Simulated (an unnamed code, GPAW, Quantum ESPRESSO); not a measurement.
# Angle-resolved view of monolayer T-VS2, part 6 of 7

Aim: the bands that angle-resolved photoemission would see on monolayer T-VS2, and the vacuum level.

unnamed code, Quantum ESPRESSO 7.5 and GPAW 26.7.0; DFT, PBEsol, plane-wave PAW, default files, scalar-relativistic (the session's first sound run).

So far, work function, upper face (eV): step 3 (relaxing the atoms, PBEsol) 5.49; step 4 (bands by layer, PBEsol) 5.47; step 6 (Quantum ESPRESSO: planar potential) 5.47.

### 9. The same cell in GPAW

This step: DFT, PBEsol, PAW datasets of GPAW, plane waves, scalar-relativistic (GPAW 26.7.0).

GPAW, with its own PAW datasets and plane waves, is a further check on the main run's cell.

Input file run.py:

```python
import json
import numpy as np
from ase import Atoms
from ase.parallel import paropen
from gpaw import GPAW, PW, FermiDirac, Mixer, MixerDif, setup_paths

setup_paths.insert(0, '.')
atoms = Atoms(['S', 'V', 'S'],
              cell=[[3.089637, 0.0, -0.0], [-1.544818, 2.675704, 0.0], [-0.0, -0.0, 17.840478]],
              scaled_positions=[[0.333333, 0.666667, 0.582808], [-0.0, 0.0, 0.5], [0.666667, 0.333333, 0.417192]],
              pbc=(True, True, True),
              magmoms=[0.0, 2.0, 0.0])
params = dict(mode=PW(420),
              xc='PBEsol',
              kpts={'size': (18, 18, 1), 'gamma': True},
              occupations=FermiDirac(0.05),
              nbands=-8,
              maxiter=200,
              txt='gs.txt',
              mixer=MixerDif(0.05, 8, 80))
atoms.calc = calc = GPAW(**params)
atoms.get_potential_energy()
ef = calc.get_fermi_level()
nk, ns = len(calc.get_ibz_k_points()), calc.get_number_of_spins()
out = dict(free=atoms.get_potential_energy(force_consistent=True), ef=ef, nel=calc.get_number_of_electrons(), cell=atoms.cell[:], frac=atoms.get_scaled_positions(wrap=False),
           eig=[[calc.get_eigenvalues(k, s) for k in range(nk)] for s in range(ns)], forces=atoms.get_forces(apply_constraint=False), moments=atoms.get_magnetic_moments())
out['v'] = calc.get_electrostatic_potential().mean(axis=(0, 1))
out['site_potential'] = calc.get_atomic_electrostatic_potentials()
dos = calc.dos(shift_fermi_level=False)
e = ef + np.arange(-30, 12, 0.05)
out['e'], out['dos'] = e - ef, dos.raw_dos(e, width=0.15)
kpts = [[0.333333, 0.333333, 0.0], [0.316667, 0.316667, 0.0], [0.3, 0.3, 0.0], [0.283333, 0.283333, 0.0], ..., [0.35, 0.3, 0.0]]  # list cut here
bands = calc.fixed_density(kpts=kpts, symmetry='off', txt='bands.txt', convergence={'bands': -2})
out['band_e'] = [[bands.get_eigenvalues(k, s) for k in range(len(kpts))] for s in range(ns)]
bands.write('bands.gpw', mode='all')
with paropen('out.json', 'w') as f:
    json.dump(out, f, default=lambda a: a.tolist())
```

Run with:

```sh
gpaw-setup -f PBEsol S > setup.log
gpaw-setup -f PBEsol V > setup.log
OMP_NUM_THREADS=1 mpirun -n 4 gpaw python run.py > run.log
```

Numbers of over 12 decimals in the logs are rounded to 6 here.

The log of the run:

```text
__  _  _
 | _ |_)|_||  |
 |__||  | ||/\| - 26.7.0

units:  Angstrom and eV
cores:  4
OpenMP: True

Versions:

Paths:

Git-hashes:

OMP_NUM_THREADS: 1

Environment variables:
  GPAW_CPUPY:          False
  GPAW_DEBUG:          False
  GPAW_MPI_BACKEND:    cgpaw
  GPAW_MPI_OPTIONS:    None
  GPAW_NO_C_EXTENSION: False
  GPAW_NO_GPU_MPI:     False
  GPAW_TRACE:          False
  GPAW_USE_GPUS:       False

Input parameters:
  mode=PW(ecut=420.0),
  kpts=MonkhorstPack(size=(18, 18, 1), gamma=True),
  maxiter=200,
  mixer=Pulay(name='pulay', nmaxold=8, beta=0.05, weight=80, sigma=0.015, g_ss=None),
  nbands=-8,
  occupations=Occupations(name='fermi-dirac', width=0.05, fixmagmom=False),
  xc=XC(name='PBEsol')

Diagonalizing LCAO Hamiltonian
Converting LCAO to pw mode

         S

       V
            S

Atoms  # Å, Bohr magnetons
|   | symbol |         x |        y |         z |    initial magnetic moments |
|---|--------|-----------|----------|-----------|-----------------------------|
| 0 |      S | -0.000001 | 1.783804 | 10.397573 | ( 0.0000,  0.0000,  0.0000) |
| 1 |      V |  0.000000 | 0.000000 |  8.920239 | ( 0.0000,  0.0000,  2.0000) |
| 2 |      S |  1.544820 | 0.891900 |  7.442905 | ( 0.0000,  0.0000,  0.0000) |

Unit cell  # Å
| periodic |         x |         y |         z |   lengths |     angles |
|----------|-----------|-----------|-----------|-----------|------------|
|      yes |  3.089637 |  0.000000 | -0.000000 |  3.089637 |  90.000000 |
|      yes | -1.544818 |  2.675704 |  0.000000 |  3.089637 |  90.000000 |
|      yes | -0.000000 | -0.000000 | 17.840478 | 17.840478 | 119.999993 |

Number of symmetries: 2
Symmetry operations  # r_c * U_cc + t_c -> r_c
|   | kind |            matrix            |
|---|------|------------------------------|
| 0 |  E   |  1, 0, 0,  0, 1, 0,  0, 0, 1 |
| 1 |  i   | -1, 0, 0,  0,-1, 0,  0, 0,-1 |

BZ-sampling:
  Number of BZ points: 324
  Number of IBZ points: 164

  Monkhorst-Pack size: [18, 18, 1]
  Monkhorst-Pack shift: [0.027778, 0.027778, 0.0]

K-points  # in reciprocal-cell coordinates
|     |                                coordinates |     weight |
|-----|--------------------------------------------|------------|
|   0 | ( -0.00000000,  -0.00000000,   0.00000000) | 0.00308642 |
|   1 | ( -0.00000000,   0.05555556,   0.00000000) | 0.00617284 |
|   2 | ( -0.00000000,   0.11111111,   0.00000000) | 0.00617284 |
|   3 | ( -0.00000000,   0.16666667,   0.00000000) | 0.00617284 |
|   4 | ( -0.00000000,   0.22222222,   0.00000000) | 0.00617284 |
|   5 | ( -0.00000000,   0.27777778,   0.00000000) | 0.00617284 |
|   6 | ( -0.00000000,   0.33333333,   0.00000000) | 0.00617284 |
|   7 | ( -0.00000000,   0.38888889,   0.00000000) | 0.00617284 |
|   8 | ( -0.00000000,   0.44444444,   0.00000000) | 0.00617284 |
|   9 | ( -0.00000000,   0.50000000,   0.00000000) | 0.00308642 |
| ... |                                            |            |
| 163 | (  0.50000000,   0.50000000,   0.00000000) | 0.00308642 |

Plane wave coefficients: 2909
Cutoff: 420.0 eV

Spin-components: 2 (collinear spins)
Bands:           21
Projectors:      16
Spin-degeneracy: 1
Datatype:        complex128

  Storage: CPU
  Wave functions: 317_288_832 bytes (79_322_208 per core)
  Projectors: 173_753_408 bytes (43_438_352 per core)

Parallelization:
  kpt:    4
  domain: 1
  band:   1

Density:
  Valence electrons: 25.0
  Components: 2
  Grid points: [15 15 90]
  Charge: 0.0  # |e|

Potential:
  Grid points: [15 15 90]

species:
  S:
    name:    Sulfur
    Z:       16.0
    valence: 6
    core:    10
    charge:  0.0  # [|e|]
    compensation charges:
      type: gauss
      rc: 0.24  # [Å]
      lmax: 2
    cutoffs:
      filter: 1.77  # [Å]
      core: 1.66  # [Å]
    projectors
    | kind |    occ | energy [eV] | rcut [Å] |
    |------|--------|-------------|----------|
    |   3s |  2.000 |     -17.192 |    0.974 |
    |   3p |  4.000 |      -6.978 |    0.979 |
    |    s |        |      10.020 |    0.974 |
    |    p |        |      20.234 |    0.979 |
    |    d |        |       0.000 |    0.900 |

    Using partial waves for S as LCAO basis

  V:
    name:    Vanadium
    Z:       23.0
    valence: 13
    core:    10
    charge:  0.0  # [|e|]
    compensation charges:
      type: gauss
      rc: 0.37  # [Å]
      lmax: 2
    cutoffs:
      filter: 2.14  # [Å]
      core: 0.96  # [Å]
    projectors
    | kind |    occ | energy [eV] | rcut [Å] |
    |------|--------|-------------|----------|
    |   3s |  2.000 |     -70.022 |    1.254 |
    |   4s |  2.000 |      -4.715 |    1.254 |
    |   3p |  6.000 |     -43.949 |    1.281 |
    |   4p |  0.000 |      -1.426 |    1.281 |
    |   3d |  3.000 |      -5.183 |    1.169 |
    |    d |        |      22.028 |    1.169 |

    Using partial waves for V as LCAO basis

Reference energy: -47473.137201  # eV

eigensolver:
  PPCG
  Converge bands: occupied
  niter=2

density mixing:
  Pulay-Mixer
  Linear mixing parameters: 0.05
  Old densities: 8
  Fourier metric: weight=80, sigma=0.015

occupation numbers:
  Fermi-Dirac:
    width: 0.0500  # eV

poisson solver:
  ecut: 3360.0  # eV

xc functional:
  name: PBEsol with 2 nearest neighbor stencil

convergence criteria:
- Maximum [total energy] change in last 3 cyles: 0.0005 eV / valence electron
- Maximum integral of absolute [dens]ity change: 0.0001 electrons / valence electron
- Maximum integral of absolute [eigenst]ate change: 4e-08 eV^2 / valence electron
maximum number of iterations: 200

SCF iterations
|iter     |      energy | eigst |  dens |  magmom |
|---------|-------------|-------|-------|---------|
|iter:   1|  -20.738082 | +0.44 |       |  +2.0016|
|iter:   2|  -20.702832 | -0.94 | -0.94 |  +1.9399|
|iter:   3|  -20.447991 | -1.12 | -0.97 |  +1.3855|
|iter:   4|  -20.417906 | -2.54 | -1.27 |  +1.4311|
|iter:   5|  -20.463655 | -2.93 | -1.27 |  +1.2226|
|iter:   6|  -20.508235 | -2.40 | -1.39 |  +0.8080|
|iter:   7|  -20.516694 | -3.45 | -1.79 |  +0.7108|
|iter:   8|  -20.535085 | -3.14 | -1.87 |  +0.4823|
|iter:   9|  -20.535666 | -4.22 | -2.07 |  +0.4928|
|iter:  10|  -20.541500c| -3.47 | -2.15 |  +0.3965|
|iter:  11|  -20.542307c| -3.81 | -2.47 |  +0.3243|
|iter:  12|  -20.542443c| -5.02 | -2.70 |  +0.3384|
|iter:  13|  -20.542348c| -4.36 | -2.78 |  +0.3196|
|iter:  14|  -20.542201c| -5.14 | -3.22 |  +0.3097|
|iter:  15|  -20.542270c| -6.04 | -3.33 |  +0.3137|
|iter:  16|  -20.542215c| -5.52 | -3.34 |  +0.3120|
|iter:  17|  -20.542160c| -6.20 | -3.74 |  +0.3088|
|iter:  18|  -20.542155c| -7.38 | -3.90 |  +0.3085|
|iter:  19|  -20.542123c| -6.47 | -3.93 |  +0.3065|
|iter:  20|  -20.542125c| -7.60c| -4.28c|  +0.3066|

Converged in 20 steps
Energy contributions relative to reference atoms: (reference = -47473.137201)

Energy contributions:
  Kinetic:          12.233093
  Coulomb:         -13.393673
  Zero:              0.207025
  External:          0.000000
  Xc:              -19.581072
  Entropy:          -0.014995
  Spinorbit:         0.000000
  ----------------------------
  Free energy:     -20.549622
  Extrapolated:    -20.542125

dipole moment: (-3.761993, -6.515961, 0.000003)  # |e|*Ang

Total magnetic moment: (0.000000, 0.000000, 0.306618)

Local magnetic moments
|        x |        y |         z |
|----------|----------|-----------|
| 0.000000 | 0.000000 | -0.007555 |  # S    0
| 0.000000 | 0.000000 |  0.276248 |  # V    1
| 0.000000 | 0.000000 | -0.007555 |  # S    2

Fermi level: -1.228
Eigenvalues  # (at kpt = [-0.000, -0.000, 0.000])
| band index |      eig [eV] | occ [0-1] |      eig [eV] | occ [0-1] |
|------------|---------------|-----------|---------------|-----------|
|          0 |       -65.754 |     1.000 |       -65.472 |     1.000 |
|        ... |               |           |               |           |
|          4 |       -15.966 |     1.000 |       -15.956 |     1.000 |
|          5 |       -14.734 |     1.000 |       -14.734 |     1.000 |
|          6 |        -7.002 |     1.000 |        -6.934 |     1.000 |
|          7 |        -3.923 |     1.000 |        -3.828 |     1.000 |
|          8 |        -3.923 |     1.000 |        -3.828 |     1.000 |
|          9 |        -3.590 |     1.000 |        -3.571 |     1.000 |
|         10 |        -1.395 |     0.966 |        -1.135 |     0.135 |
|         11 |        -1.395 |     0.966 |        -1.135 |     0.135 |
|         12 |        -1.314 |     0.850 |        -1.030 |     0.019 |
|         13 |        -0.433 |     0.000 |        -0.447 |     0.000 |
|         14 |        -0.433 |     0.000 |        -0.447 |     0.000 |
|         15 |         2.448 |     0.000 |         2.514 |     0.000 |
|         16 |         2.448 |     0.000 |         2.514 |     0.000 |
|         17 |         3.744 |     0.000 |         3.781 |     0.000 |
|         18 |         4.002 |     0.000 |         4.029 |     0.000 |
|        ... |               |           |               |           |
|         20 |         5.874 |     0.000 |         5.908 |     0.000 |

No gap
No difference between direct/indirect transitions

Forces  # eV/Ang
|        x |        y |        z |
|----------|----------|----------|
|  0.00001 |  0.00002 |  0.18061 |  # S    0
|  0.00000 |  0.00000 |  0.00000 |  # V    1
| -0.00001 | -0.00002 | -0.18061 |  # S    2

  Forces:   0.341  #

Max RSS: 360.094  # MiB
```

Numbers from this step:

| Item | Value |
| --- | --- |
| free energy | -20.55 eV |
| Fermi energy | -1.228 eV |
| site moments | -0.008, 0.276, -0.008 μB |
| absolute magnetization | 0.2914 μB |
| work function, upper face | 5.478 eV |
| work function, lower face | 5.478 eV |
| DOS at the Fermi level | 1.922 states/eV/cell |

A(k,E), total, spin up over k along the path and E. Zero: Fermi level.

Values in eV⁻¹, 12 rows by 16 columns, each cell a mean:
```
1.37 0.67 0.55 1.19 1.52 0.82 0.29 0.51 1.05 1.11 0.92 0.40 0.34 0.79 0.97 1.40
0.54 1.11 1.34 0.87 0.48 0.35 0.24 0.29 0.54 0.69 0.67 0.87 0.95 0.95 0.85 0.52
2.39 1.95 1.41 1.42 1.67 1.74 1.79 1.77 1.62 1.49 1.39 1.15 1.05 1.12 1.57 2.36
0.31 0.49 0.92 1.05 1.04 1.38 2.51 1.92 1.06 0.62 0.33 0.27 0.28 0.74 0.80 0.33
0.12 0.13 0.20 0.51 1.06 1.63 0.72 1.26 1.49 1.51 1.62 1.65 1.57 0.51 0.15 0.12
0.17 0.27 0.83 1.14 1.80 1.25 0.76 1.00 1.54 1.24 1.09 0.64 0.66 0.90 0.27 0.17
1.57 1.41 1.43 1.66 1.25 1.26 2.10 1.62 1.22 1.35 1.21 1.60 1.60 1.66 1.74 1.56
1.40 2.02 1.65 0.98 0.75 0.81 0.30 0.56 0.87 0.82 0.73 1.04 1.12 1.39 1.79 1.41
1.26 0.86 1.39 1.83 0.86 0.19 0.12 0.14 0.40 1.47 1.64 0.60 0.38 0.40 0.70 1.27
1.72 1.56 0.85 0.29 0.66 0.82 0.73 0.78 0.82 0.43 0.78 1.03 0.88 0.89 1.17 1.68
0.16 0.16 0.10 0.07 0.08 0.16 0.27 0.21 0.10 0.07 0.11 0.61 0.88 0.88 0.59 0.18
0.06 0.05 0.04 0.04 0.03 0.04 0.04 0.04 0.04 0.03 0.04 0.08 0.15 0.12 0.08 0.06
```
Columns: k along the path (Å⁻¹) from 0 to 3.21; rows upwards: E (eV) from -7.7 to 3.18.

Peaks of A(k,E) at the labelled points: for each region the eleven nearest the zero at most, each over 6 % of that point's highest, and the highest may be left out; weight and spread sum the levels within three half widths or 0.3 eV, so near peaks share levels. Peaks of the spectral function, the first 40 of 51 rows:

```tsv
point	weight on	E (eV)	A (1/eV)	weight near the peak	rms spread of levels (eV)
K	total	-5.1	8.481	6	0.081
K	total	-3.58	4.001	4	0.291
K	total	-2.98	6.657	4	0.029
K	total	1.06	6.879	6	0.136
K	total	3.04	5.936	4	0.061
K	top	-5.08	2.63	1.875	0.083
K	top	-3.58	1.521	1.397	0.288
K	top	-2.98	2.005	1.187	0.029
K	top	1.06	1.161	0.969	0.124
K	top	3.04	1.473	0.998	0.061
K	middle	-5.12	1.412	0.949	0.068
K	middle	-2.98	1.813	1.138	0.029
K	middle	1.06	3.595	3.2	0.14
K	middle	3.04	2.032	1.357	0.061
Γ	total	-5.74	3.151	2	0.034
Γ	total	-2.62	7.179	6	0.144
Γ	total	0.04	7.131	6	0.141
Γ	total	0.78	7.049	5	0.236
Γ	top	-5.74	0.803	0.511	0.034
Γ	top	-2.6	1.465	1.352	0.151
Γ	top	-2.4	1.44	1.352	0.151
Γ	top	0.12	1.084	0.81	0.145
Γ	top	0.78	2.565	1.802	0.206
Γ	middle	-5.74	1.243	0.791	0.034
Γ	middle	-2.64	2.741	1.996	0.114
Γ	middle	-0.08	3.318	2.945	0.137
Γ	middle	0.04	3.332	2.945	0.137
M	total	-6.46	3.269	2	0.025
M	total	-5.26	3.371	2	0.007
M	total	-3.66	3.447	2	0.043
M	total	-2.9	3.883	4	0.238
M	total	-2.46	3.911	4	0.238
M	total	-1.02	5.583	4	0.106
M	total	1.36	2.958	4	0.324
M	total	1.6	2.896	4	0.324
M	total	1.9	2.453	3	0.243
M	top	-6.46	1.007	0.614	0.025
M	top	-5.26	1.227	0.738	0.007
M	top	-3.66	0.934	0.538	0.043
M	top	-2.9	1.048	1.142	0.237
```

From the Fermi level. Table of planar mean, electrostatic potential by z:

```tsv
z (Å)	planar mean, electrostatic potential (eV)
0	5.48
1	5.48
2	5.48
3	5.48
4	5.48
5	5.45
6	4.92
7	-6.78
8	-7.02
9	-15.5
10	-10.3
11	-2.29
12	5.15
13	5.46
14	5.48
15	5.48
16	5.48
17	5.48
```

The DOS has structure finer than the step of the table below, so its rows give means over 0.5 eV, whole bins alone (the curve runs from -16 to 5.7 eV). Peaks (eV: height): -12.30: 3.41, -5.10: 4.18, -3.70: 3.25, -2.50: 3.71, 1.10: 4.8, 2.70: 2.62, 3.50: 3.18.

Table of DOS by E, zero at the Fermi level; means over each step:

```tsv
E (eV)	DOS (states/eV/cell)
-15.5	0
-15.0	0.0375
-14.5	0.405
-14.0	0.506
-13.5	0.980
-13.0	1.72
-12.5	2.93
-12.0	1.42
-11.5	0.00145
-11.0	0
-10.5	0
-10.0	0
-9.5	0
-9.0	0
-8.5	0
-8.0	0
-7.5	0
-7.0	6.0e-4
-6.5	0.283
-6.0	0.790
-5.5	1.67
-5.0	3.07
-4.5	1.67
-4.0	1.98
-3.5	2.72
-3.0	3.10
-2.5	3.41
-2.0	2.16
-1.5	1.78
-1.0	1.12
-0.5	1.26
0.0	1.86
0.5	1.04
1.0	3.67
1.5	3.60
2.0	0.938
2.5	1.77
3.0	1.96
3.5	2.94
4.0	1.21
4.5	0.00375
5.0	0.214
```

Levels are drawn here with a half width of 0.2 eV, so heights of A(k,E) don't compare between steps with other widths.

(Continued in part 7 of 7.)

[Logs are printed without paths, hosts, clocks, repeated set-up lines and the standing remarks that a program may print on its own settings, such as how far it seeks lower states.]

[Hosts, paths, dates, database ids (printed as entryN), source tags and the programs' standing remarks are cut or masked in the printed files.]

[Maps of the electrostatic potential energy from the unnamed code leave out the sawtooth potential of an applied field or a dipole correction, so their vacuum need not be flat; work functions include it.]
